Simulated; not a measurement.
# Charge state −3 of V_Al in AlH3 (R-3c), part 2 of 2

Wanted: the geometry of V_Al at charge −3 in AlH3 (R-3c), and the states that it brings. We take a cell of 64 host atoms with 1 Al taken out.

Plane-wave PAW DFT, PBEsol; relaxation and single points of a defect supercell at fixed charge in a uniform background.

So far. Step 3 (Levels and charges at this geometry): Under PBEsol at the first k-point of a 2×2×2 shifted mesh, the highest filled state is spread over 14 of 63 atoms, and the lowest empty one, 2.68 eV above it, is spread over 41 of 63 atoms.

## 4. A variation

Level of this step: plane-wave PAW DFT, PBEsol; relaxation of a defect supercell at fixed charge, one choice changed.

The first relaxation is repeated from another random start, with a change in its input.

File qm3.try1/input.yaml:

```yaml
crystal:
  lattice:
    - [2.17272665, 1.25442433, 3.92522727]
    - [-2.17272665, 1.25442433, 3.92522727]
    - [0.0, -2.50884862, 3.92522728]
  atoms:
    - { symbol: Al, position: [0.5, 0.5, 0.5] }
    - { symbol: Al, position: [0.0, 0.0, 0.0] }
    - { symbol: H, position: [0.40241194, 0.75, 0.09758806] }
    - { symbol: H, position: [0.75, 0.09758806, 0.40241194] }
    - { symbol: H, position: [0.90241194, 0.59758806, 0.25] }
    - { symbol: H, position: [0.25, 0.90241194, 0.59758806] }
    - { symbol: H, position: [0.59758806, 0.25, 0.90241194] }
    - { symbol: H, position: [0.09758806, 0.40241194, 0.75] }
  supercell: [2, 2, 2]
  defects: [{ vacancy: 57 }]
total_charge: -3
basis:
  ecutwfc: 420
  xc_grid: 2
hamiltonian:
  xc: pbesol
kpoints:
  mp_grid: { grid: [1, 1, 1] }
scf:
  occupations: { method: fixed }
  max_iter: 100
output:
  forces: true
  charged_corrections:
    epsilon: [4.97, 4.97, 5.17]
    static_epsilon: [11.61, 11.61, 14.44]
    defect_position: [0.5, 0.5, 0.5]
relax:
  f_tol: 0.01
  max_steps: 40
  random_displacement: { amplitude: 0.05, seed: 2740 }
magnetization:
  spin_polarized: true
  initial_magnetization: 2
  spin_locking: { lock_magnetization: hard }
```

Launch:

```
dft run input.yaml --threads 2 --pin off --max-ram 3768MiB --backend cpu --events-out ev --progress --plain --runs-dir out
```

Numbers of over 12 decimals in the logs are rounded to 6 here.

What it wrote:

```text
[... repeated set-up lines and file paths are left out, and long positions are rounded to six places ...]
The last accepted step is kept in <dir> (removed where the run ends without a failure and the disk answers)
Engine: dft, aarch64-unknown-linux-gnu
Pseudopotentials: kind: paw
Pseudopotential: Al, paw, valence charge 3, recommended cutoff 420 eV (normal), Al.paw
Pseudopotential: H, paw, valence charge 1, recommended cutoff 420 eV (normal), H.paw
Functional definition: PBEsol
  exchange = pbesol_x
  correlation = pbesol_c
Crystal: 63 atoms, lattice volume = 513.518 Å³
Basis set: ecut = 420 eV, 10017 PW (Γ), exchange–correlation on 128×128×128 points (8 copies of the dense FFT grid, shifted against one another)
Bands: 112, of which v1, the nominal top of the filled ones, is band 48 counted from 1 (47 counted from 0)
Symmetry: 1 space group operations
k-points: 1
Non-local potential: Al, projectors of the file, l = 0: 2, l = 1: 2, l = 2: 1
Non-local potential: H, projectors of the file, l = 0: 2, l = 1: 1
PAW form: soft (Blöchl's): semilocal exchange-correlation on the pseudo side does not see the compensation charge
PAW frozen core: Al, regenerated for the run's functional, and the local potential with it (the file was generated under x = pbe(κ = 0.804, μ = 0.219515), c = pbe(β = 0.066725))
PAW one-centre angular grid: Al, 110 points (default); XC on 64 Gauss nodes
PAW one-centre angular grid: H, 110 points (default); XC on 64 Gauss nodes
Initial density: superposition of atomic densities (chi_scale 0.1, normalization cell, long waves kept (reshape's long-wave potential 0.04 eV rms))
Starting moments: Σ|m| = 2 μB on 63 of 63 sites
Initial wavefunctions: pseudopotential atomic-orbital guess
[...]
SCF iter  94: F=-8602.045485 eV  HF=-8602.282103 eV  |F-HF|=2.37e-1  |Δ(HF+E_count)|=   8.86e-4  Δρ=5.57e-3 (↑6.02e-6 ↓5.57e-3)  dr2=3.60e-1  dr2_m=3.65e-2  M=2.000 μB ∫|m|=2.065 μB  β_m=0.00  ethr=1.06e-4  ⟨swp⟩=1.0  Hψ=110  notcnv=0  defer=114
SCF iter  95: F=-8602.014433 eV  HF=-8602.281009 eV  |F-HF|=2.67e-1  |Δ(HF+E_count)|=   1.09e-3  Δρ=5.92e-3 (↑7.35e-6 ↓5.92e-3)  dr2=4.06e-1  dr2_m=4.12e-2  M=2.000 μB ∫|m|=2.069 μB  β_m=0.00  ethr=1.06e-4  ⟨swp⟩=1.0  Hψ=110  notcnv=0  defer=114
SCF iter  96: F=-8602.069387 eV  HF=-8602.281072 eV  |F-HF|=2.12e-1  |Δ(HF+E_count)|=   6.32e-5  Δρ=5.24e-3 (↑7.43e-6 ↓5.24e-3)  dr2=3.20e-1  dr2_m=3.23e-2  M=2.000 μB ∫|m|=2.066 μB  β_m=0.00  ethr=1.06e-4  ⟨swp⟩=1.0  Hψ=110  notcnv=0  defer=114
SCF iter  97: F=-8602.183292 eV  HF=-8602.281340 eV  |F-HF|=9.80e-2  |Δ(HF+E_count)|=   2.68e-4  Δρ=3.56e-3 (↑9.19e-6 ↓3.56e-3)  dr2=1.48e-1  dr2_m=1.49e-2  M=2.000 μB ∫|m|=2.067 μB  β_m=0.00  ethr=1.06e-4  ⟨swp⟩=1.0  Hψ=110  notcnv=0  defer=114
SCF iter  98: F=-8602.181817 eV  HF=-8602.281334 eV  |F-HF|=9.95e-2  |Δ(HF+E_count)|=   6.53e-6  Δρ=3.58e-3 (↑1.15e-5 ↓3.58e-3)  dr2=1.52e-1  dr2_m=1.51e-2  M=2.000 μB ∫|m|=2.074 μB  β_m=0.00  ethr=1.06e-4  ⟨swp⟩=1.0  Hψ=342  notcnv=0
SCF iter  99: F=-8602.209690 eV  HF=-8602.281232 eV  |F-HF|=7.15e-2  |Δ(HF+E_count)|=   1.02e-4  Δρ=3.06e-3 (↑9.84e-6 ↓3.06e-3)  dr2=1.09e-1  dr2_m=1.10e-2  M=2.000 μB ∫|m|=2.070 μB  β_m=0.00  ethr=1.06e-4  ⟨swp⟩=1.0  Hψ=342  notcnv=0
SCF iter 100: F=-8602.052031 eV  HF=-8602.282128 eV  |F-HF|=2.30e-1  |Δ(HF+E_count)|=   8.96e-4  Δρ=5.48e-3 (↑1.36e-5 ↓5.48e-3)  dr2=3.50e-1  dr2_m=3.54e-2  M=2.000 μB ∫|m|=2.065 μB  β_m=0.00  ethr=1.06e-4  ⟨swp⟩=1.0  Hψ=342  notcnv=0  recentre
Error: did not converge after 100 iterations: dr2 = 3.50e-1 (threshold 2.50e-6), under the density mixer `msr1`, which `scf.mixing.algorithm: auto` chose by the deck's other keys (a typed `msr1` with `scf.mixing.negative_modes: turned` turns such directions [...]
```

Run time: 60 s. Hardware: 2 threads of Arm Neoverse V1, shared host; peak memory 0.66 GiB.

Residual by cycle:

cycle, log10 residual and a bar from the least value:
```
        1        1.4 ##############################
       10       -0.8 ###
       19       -0.8 ##
       28       -0.4 #######
       37       -0.8 ##
       46       -0.4 #######
       55       -1.0 
       64       -1.0 
       73       -0.8 ###
       82       -0.4 #######
       91       -0.5 ######
      100       -0.5 #######
```

The run stopped without converging, so none of its numbers is a property of the system.

After 100 cycles the residual stands at 0.35, against 0.40 at cycle 51 and a least value of 0.10. The cap of 100 cycles in the input ended the loop.

The program's message: “Error: did not converge after 100 iterations: dr2 = 3.50e-1 (threshold 2.50e-6), under the density mixer `msr1`, which `scf.mixing.algorithm: auto` chose by the deck's other keys (a typed `msr1` with …”

What was changed: higher spin.

From the caveats of place-levels on the PBEsol run of this state at a 2×2×2 shifted mesh, each cut to its opening words:

- charge −3: how wide its charge is, is not read beside other atoms or cores, and a band state would take no correction
- charge −3: its alignment with the host at atomic sites is doubtful: the bonds of the host's hydrogens, which are not read, differ in the charged cell from the host's by [...]
- charge −3: its sublattices stand up to 0.0171 Å off the host's, which by the two runs' forces adds about -0.01 eV to its energy against the host's, and moves the band [...]

## 5. What came out

| Property | Result |
| --- | --- |
| charge | −3 |
| total moment | none, the run has no spin polarisation |
| energy gained in the first finished relaxation of this state as set up | 1.71 eV, from the randomly displaced start |
| largest displacement from the ideal sites | 0.17 Å |
| atoms nearest to the centre | H 1.86, H 1.86, H 1.86, H 1.86, H 1.86, H 1.86 Å |
| highest filled state at the first k-point | spread over 14 of 63 atoms |
| lowest empty state at the first k-point | 2.68 eV above it, spread over 41 of 63 atoms |

In words: At charge −3 the cell relaxes by 1.71 eV from its start (a figure that depends in part on that start) in its first finished relaxation; after the last one (PBEsol) atoms stand up to 0.17 Å from the ideal sites; at the first k-point the highest filled state is spread over 14 of 63 atoms and the lowest empty one lies 2.68 eV above it. place-levels (PBEsol) holds charge −3 at 0 μB, and puts (−2/−3) at 3.88 eV (with band filling) above the valence top, with a gap of 2.33 eV. The energy fell by 1.712 eV from the randomly displaced start; against the sites as typed, H13 ends farthest off, by 0.17 Å, once the mean shift is taken out. What this leaves open: the images are only 8.7 Å apart; PBEsol makes the gap too small and tends to spread out bound carriers; force components of up to 0.11 eV/Å remain in a run at the final settings.

[Logs are printed without paths, hosts, clocks, repeated set-up lines and the standing remarks that a program may print on its own settings, such as how far it seeks lower states.]

[Hosts, paths, dates, database ids (printed as entryN), source tags and the programs' standing remarks are cut or masked in the printed files.]

[A defect's name tells the site on which it was built; relaxed atoms can leave that site.]

[For some hosts the program warned that the k-mesh of the response run may be too coarse for force constants and the static dielectric constant; such warnings are not shown here.]
